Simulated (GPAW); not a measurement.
## Optical response of MoP

Aim: the dielectric function of MoP, and the optical constants that follow from it.

Main program and level: GPAW 26.7.0; DFT, PBE, plane-wave PAW (GPAW data sets), scalar-relativistic, RPA, optical limit.

Most raw output is cut from this account.

**1. Starting point**

The structure is hexagonal, space group P-6m2 (No. 187). Conventional cell: a = 3.223 Å, b = 3.223 Å, c = 3.191 Å, α = 90.00°, β = 90.00°, γ = 120.00°. Nearest to Mo lie 6 P at 2.45 Å. Nearest to P lie 6 Mo at 2.45 Å. Farther neighbours are not listed.

**2. Ground state**

The self-consistent density comes first; it also tells whether there is a gap, which decides the occupations and the need for a Drude term.

This step: DFT, PBE, plane-wave PAW (GPAW data sets), scalar-relativistic, ground state (GPAW 26.7.0).

gs.py reads:

```python
from ase import Atoms
from ase.dft.bandgap import bandgap
from gpaw import GPAW, PW, FermiDirac

atoms = Atoms(['Mo', 'P'],
              cell=[[3.223000000000, 0.000000000000, 0.000000000000],
                    [-1.611500000000, 2.791199876400, 0.000000000000],
                    [0.000000000000, 0.000000000000, 3.191000000000]],
              scaled_positions=[[0.000000000000, 0.000000000000, 0.000000000000],
                                [0.333333333300, 0.666666666700, 0.500000000000]],
              pbc=[True, True, True])
atoms.calc = GPAW(mode=PW(500), xc='PBE', kpts={'size': (9, 9, 7), 'gamma': True},
                  occupations=FermiDirac(0.05), maxiter=150, txt='gs.txt')
print('energy (eV)', atoms.get_potential_energy())
print('Fermi level (eV)', atoms.calc.get_fermi_level())
print('valence electrons', atoms.calc.get_number_of_electrons())
print('gap (eV)', bandgap(atoms.calc, output=None)[0])
print('direct gap (eV)', bandgap(atoms.calc, direct=True, output=None)[0])
atoms.calc.write('gs.gpw')
```

Run with:

```
OMP_NUM_THREADS=1 python gs.py
```

Elapsed: 13 s, on 1 thread of Arm Neoverse V1, shared host; peak memory 0.14 GiB.

Numbers from this step:

| Quantity | Value |
| --- | --- |
| energy | -17.96 eV |
| Fermi energy | 12.48 eV |
| electrons | 19 |

There are states at the Fermi level within the smearing, so the occupations stay smeared and the carriers get a Drude term.

**3. Bands for the response**

At the fixed density, many empty bands are solved on the mesh of the response, since the spectrum sums over them.

This step: DFT, PBE, plane-wave PAW (GPAW data sets), scalar-relativistic, bands at fixed density (GPAW 26.7.0).

nscf.py reads:

```python
from ase.dft.bandgap import bandgap
from gpaw import GPAW, FermiDirac

calc = GPAW('gs.gpw').fixed_density(kpts={'size': (12, 12, 11), 'gamma': True}, nbands=40, convergence={'bands': 34},
                                    occupations=FermiDirac(0.05), txt='nscf.txt')
print('gap (eV)', bandgap(calc, output=None)[0])
print('direct gap (eV)', bandgap(calc, direct=True, output=None)[0])
print('top band over the Fermi level (eV)', min(calc.get_eigenvalues(kpt=k)[33] for k in range(len(calc.get_ibz_k_points()))) - calc.get_fermi_level())
calc.write('full.gpw', mode='all')
```

Run with:

```
OMP_NUM_THREADS=1 python nscf.py
```

Wall time 96 s (1 thread); peak memory 0.21 GiB.

**4. Dielectric function, RPA**

Transitions between filled and empty bands, summed over the zone, give the optical response, so mesh, band count and broadening shape it.

The induced potential is part of this response.

This step: DFT, PBE, plane-wave PAW (GPAW data sets), scalar-relativistic, RPA, optical limit (GPAW 26.7.0).

df.py reads:

```python
from gpaw.response.df import DielectricFunction

df = DielectricFunction('full.gpw', frequencies={'type': 'nonlinear', 'domega0': 0.03, 'omega2': 8},
                        ecut=50,
                        eta=0.15,
                        nbands=34,
                        rate=0.05,
                        txt='df.txt')
for direction in ['x', 'z']:
    df.get_dielectric_function(xc='RPA', direction=direction, filename=f'df_{direction}.csv')
```

Run with:

```
OMP_NUM_THREADS=1 python df.py
```

The job ended after 14 s (1 thread; peak memory 0.23 GiB).

Some rows of df_x.csv (energy; Re and Im without local fields; Re and Im with them):

```text
0.000000, 11198.961162, 0.000000, 11198.754873, 0.000000
0.460735, -101.557551, 30.180604, -101.779214, 30.164054
0.943989, -10.386927, 18.453192, -10.537817, 18.367661
1.451455, 4.671347, 8.344246, 4.486409, 8.311403
1.984998, 10.010551, 14.638341, 9.906049, 14.563827
2.546682, 5.453452, 16.972238, 5.445292, 16.636901
3.138794, -0.176375, 12.654032, 0.067328, 13.302196
3.763875, 3.732383, 7.771407, 3.246397, 8.056155
4.424758, 6.830455, 8.416033, 6.583433, 8.247346
5.124608, 4.563532, 12.711707, 4.267500, 12.645596
5.866977, 3.182380, 14.344242, 3.163081, 14.268657
6.655862, -3.544166, 11.149010, -3.760334, 11.246343
7.495775, -5.499363, 7.941091, -5.679181, 7.984873
8.391833, -2.757835, 4.254348, -3.242634, 4.198638
9.349861, -0.839192, 4.811741, -1.279004, 4.433142
10.376517, -2.389753, 4.871821, -2.484978, 4.406945
11.479449, -2.546483, 4.591191, -2.224481, 4.050908
12.667487, -2.932286, 2.568973, -2.662063, 2.430182
13.950874, -2.415930, 1.603477, -2.262618, 1.574424
```

Sum at mesh points, not converged in k. Table of Im ε by photon energy; read off at these points:

```csv
photon energy (eV),E ∥ x,E ∥ z
0.500,24.7,34.4
0.750,16.5,11.6
0.911,18.6,8.49
1.000,17.6,7.11
1.250,10.1,5.46
1.500,9.05,9.73
1.750,11.3,17.1
1.876,12.9,19.1
2.000,14.7,16.5
2.250,15.7,10.9
2.500,16.7,12.4
2.750,14.7,15.0
3.000,15.9,15.8
3.250,11.0,13.9
3.500,9.12,14.1
3.750,8.14,11.3
4.000,7.93,10.1
4.250,8.25,11.3
4.500,8.51,14.4
4.750,11.2,20.9
5.000,13.4,23.0
5.250,12.0,24.3
5.318,12.2,24.7
5.500,12.6,22.4
5.750,13.8,15.7
6.000,14.6,13.5
6.250,15.2,13.9
6.387,15.4,13.1
6.500,14.1,11.3
6.750,10.7,8.43
7.000,11.9,9.03
7.250,10.4,8.18
7.500,7.95,6.42
7.750,6.27,6.23
8.000,5.25,6.57
8.250,4.74,7.69
8.500,3.94,6.91
8.750,4.30,6.81
9.000,4.36,6.40
9.250,4.42,6.07
9.500,4.46,5.05
9.750,5.55,5.04
10.000,5.34,4.40
10.250,4.89,3.88
10.500,4.11,3.64
10.750,4.00,2.82
11.000,4.19,2.88
11.250,4.19,3.09
11.500,4.04,3.20
11.750,4.03,2.44
12.000,3.58,2.23
12.250,3.11,1.84
12.500,2.77,1.86
12.750,2.37,2.00
13.000,2.33,2.37
13.250,2.35,2.02
13.500,2.13,1.43
13.750,1.67,1.14
```

Values under 1 per cm are given as 1; sum at mesh points, not converged in k. Table of absorption coefficient by photon energy:

```
photon energy (eV)  E ∥ x (1/cm)  E ∥ z (1/cm)
             0.492         4.7e5         6.2e5
             1.010         3.9e5         4.7e5
             1.486         2.4e5         2.3e5
             1.985         3.9e5         5.3e5
             2.508         6.1e5         4.5e5
             3.018         8.0e5         7.0e5
             3.510         6.6e5         8.0e5
             3.980         5.9e5         6.6e5
             4.516         6.4e5         8.4e5
             4.981         1.1e6         1.5e6
             5.515         1.2e6         2.1e6
             6.021         1.5e6         1.9e6
             6.494         2.0e6         2.1e6
             6.985         1.9e6         1.9e6
             7.496         2.1e6         1.9e6
             8.026         1.9e6         1.7e6
             8.516         1.6e6         2.0e6
             9.023         1.6e6         2.2e6
             9.483         1.6e6         2.3e6
            10.026         2.0e6         2.3e6
            10.519         2.0e6         2.3e6
            11.029         2.0e6         2.1e6
            11.479         2.2e6         2.3e6
            12.023         2.3e6         2.3e6
            12.504         2.3e6         2.1e6
            13.000         2.2e6         2.3e6
            13.512         2.4e6         2.4e6
```

The loss function −Im 1/ε at q → 0 has structure finer than the step of the table below, so its rows give means over 0.5 eV, whole bins alone (the curve runs from 0.305 to 14.0 eV). Peaks (eV: height): E ∥ x 1.35: 0.124, 3.76: 0.107, 9.48: 0.215, 10.74: 0.207, 13.17: 0.220; E ∥ z 1.31: 0.172, 2.21: 0.0768, 7.97: 0.138, 11.10: 0.171, 12.83: 0.240.

Sum at mesh points, not converged in k. Table of loss function −Im 1/ε at q → 0 by energy loss; means over each step:

| energy loss (eV) | E ∥ x | E ∥ z |
| --- | --- | --- |
| 1.0 | 0.0466 | 0.0265 |
| 1.5 | 0.0841 | 0.0856 |
| 2.0 | 0.0489 | 0.0594 |
| 2.5 | 0.0545 | 0.0555 |
| 3.0 | 0.0678 | 0.0542 |
| 3.5 | 0.101 | 0.0650 |
| 4.0 | 0.0923 | 0.0637 |
| 4.5 | 0.0690 | 0.0404 |
| 5.0 | 0.0649 | 0.0401 |
| 5.5 | 0.0701 | 0.0436 |
| 6.0 | 0.0662 | 0.0625 |
| 6.5 | 0.0709 | 0.0659 |
| 7.0 | 0.0804 | 0.0873 |
| 7.5 | 0.0844 | 0.104 |
| 8.0 | 0.117 | 0.127 |
| 8.5 | 0.172 | 0.115 |
| 9.0 | 0.201 | 0.113 |
| 9.5 | 0.205 | 0.114 |
| 10.0 | 0.165 | 0.118 |
| 10.5 | 0.185 | 0.124 |
| 11.0 | 0.200 | 0.160 |
| 11.5 | 0.189 | 0.153 |
| 12.0 | 0.175 | 0.152 |
| 12.5 | 0.182 | 0.200 |
| 13.0 | 0.212 | 0.207 |
| 13.5 | 0.196 | 0.154 |

The Im ε, E ∥ x has structure finer than the step of the table below, so its rows give means over 0.5 eV, whole bins alone (the curve runs from 0.305 to 14.0 eV). Peaks (eV: height): without local fields 0.91: 18.7, 2.51: 17.1, 6.39: 15.4, 9.82: 6.4; with local fields 0.91: 18.6, 2.51: 16.8, 6.39: 15.4.

Sum at mesh points, not converged in k. Im ε, E ∥ x against photon energy; means over each step:

| photon energy (eV) | without local fields | with local fields |
| --- | --- | --- |
| 1.0 | 16.2 | 16.2 |
| 1.5 | 9.46 | 9.41 |
| 2.0 | 14.1 | 14.0 |
| 2.5 | 16.2 | 15.9 |
| 3.0 | 14.2 | 14.3 |
| 3.5 | 8.94 | 9.35 |
| 4.0 | 7.92 | 7.96 |
| 4.5 | 9.19 | 9.03 |
| 5.0 | 12.7 | 12.6 |
| 5.5 | 12.9 | 12.7 |
| 6.0 | 14.7 | 14.7 |
| 6.5 | 13.5 | 13.5 |
| 7.0 | 11.3 | 11.3 |
| 7.5 | 8.06 | 8.07 |
| 8.0 | 5.35 | 5.33 |
| 8.5 | 4.31 | 4.17 |
| 9.0 | 4.68 | 4.38 |
| 9.5 | 5.16 | 4.67 |
| 10.0 | 5.98 | 5.38 |
| 10.5 | 4.73 | 4.22 |
| 11.0 | 4.82 | 4.18 |
| 11.5 | 4.56 | 4.06 |
| 12.0 | 3.85 | 3.58 |
| 12.5 | 2.96 | 2.76 |
| 13.0 | 2.50 | 2.34 |
| 13.5 | 2.07 | 2.08 |

The reflectivity at normal incidence has structure finer than the step of the table below, so its rows give means over 0.5 eV, whole bins alone (the curve runs from 0.305 to 14.0 eV). Peaks (eV: height): E ∥ x 3.06: 48.0, 6.55: 54.2, 7.55: 58.0, 10.31: 45.7, 12.59: 54.1; E ∥ z 1.91: 49.1, 2.98: 45.1, 5.66: 62.0, 6.55: 62.0, 10.66: 61.4, 12.18: 61.8, 13.60: 68.2.

Sum at mesh points, not converged in k. Reflectivity at normal incidence against photon energy; means over each step:

| photon energy (eV) | E ∥ x (%) | E ∥ z (%) |
| --- | --- | --- |
| 1.0 | 64.7 | 83.9 |
| 1.5 | 37.7 | 38.0 |
| 2.0 | 42.3 | 45.7 |
| 2.5 | 45.3 | 39.9 |
| 3.0 | 45.5 | 44.1 |
| 3.5 | 37.2 | 42.2 |
| 4.0 | 32.0 | 37.1 |
| 4.5 | 34.3 | 43.8 |
| 5.0 | 40.9 | 52.5 |
| 5.5 | 41.5 | 59.6 |
| 6.0 | 46.2 | 57.1 |
| 6.5 | 52.0 | 59.8 |
| 7.0 | 51.7 | 54.9 |
| 7.5 | 57.6 | 54.3 |
| 8.0 | 54.7 | 46.5 |
| 8.5 | 47.0 | 49.8 |
| 9.0 | 39.3 | 52.4 |
| 9.5 | 35.5 | 55.2 |
| 10.0 | 41.6 | 57.3 |
| 10.5 | 44.0 | 59.1 |
| 11.0 | 41.1 | 55.3 |
| 11.5 | 44.0 | 56.0 |
| 12.0 | 49.4 | 60.7 |
| 12.5 | 52.8 | 56.6 |
| 13.0 | 51.4 | 52.9 |
| 13.5 | 55.4 | 65.2 |

Optical constants at common wavelengths, from n + ik = √ε:

| wavelength (nm) | n x | k x | R (%) x | 1/α x | n z | k z | R (%) z | 1/α z |
| --- | --- | --- | --- | --- | --- | --- | --- | --- |
| 1550 | 1.91 | 4.530 | 73.6 | 27 nm | 0.76 | 6.744 | 93.7 | 18 nm |
| 633 | 3.71 | 1.912 | 42.6 | 26 nm | 3.29 | 2.688 | 48.7 | 19 nm |
| 532 | 3.57 | 2.232 | 44.8 | 19 nm | 3.13 | 1.679 | 37.0 | 25 nm |
| 450 | 3.15 | 2.331 | 44.4 | 15 nm | 3.69 | 2.043 | 43.6 | 18 nm |
| 405 | 2.90 | 2.665 | 48.0 | 12 nm | 3.34 | 2.281 | 44.4 | 14 nm |
| 365 | 2.39 | 2.021 | 38.6 | 14 nm | 3.29 | 2.200 | 43.4 | 13 nm |
| 248 | 3.17 | 2.114 | 42.0 | 9.3 nm | 3.86 | 2.979 | 52.5 | 6.6 nm |

A polished face would reflect 43 % of daylight and look light grey (CIE x = 0.316, y = 0.323 under D65).

**5. Outcome**

At this level (PBE, RPA) MoP is a metal. The mesh is too coarse to trust the carriers' weight, the reflectivity or the colour to better than tens of per cent. A polished face would reflect 43 % of daylight and look light grey (CIE x = 0.316, y = 0.323 under D65). The carriers' damping of 0.05 eV is typed, not computed; it shapes the response at the lowest energies. In this version of GPAW the matrix elements of the optical limit are incomplete, which can lower ε − 1 by up to a tenth where first-row anions or d states rule, and shift it by more in d metals. GPAW's carrier term has the form −ωp²/(ω + i·rate)², which damps like twice the rate and fails at low energy, so the curves leave the lowest energies out. The sum runs over mesh points 0.19 Å⁻¹ apart with no interpolation, so peaks are partly noise of the mesh, and the Drude plasma energy, a sum over the Fermi surface, isn't converged.

[Machine, clock and banner lines and Python warnings are left out of the logs.]

[Logs are printed without paths, hosts, clocks, repeated set-up lines and the standing remarks that a program may print on its own settings, such as how far it seeks lower states.]

[Hosts, paths, dates, database ids (printed as entryN), source tags and the programs' standing remarks are cut or masked in the printed files.]
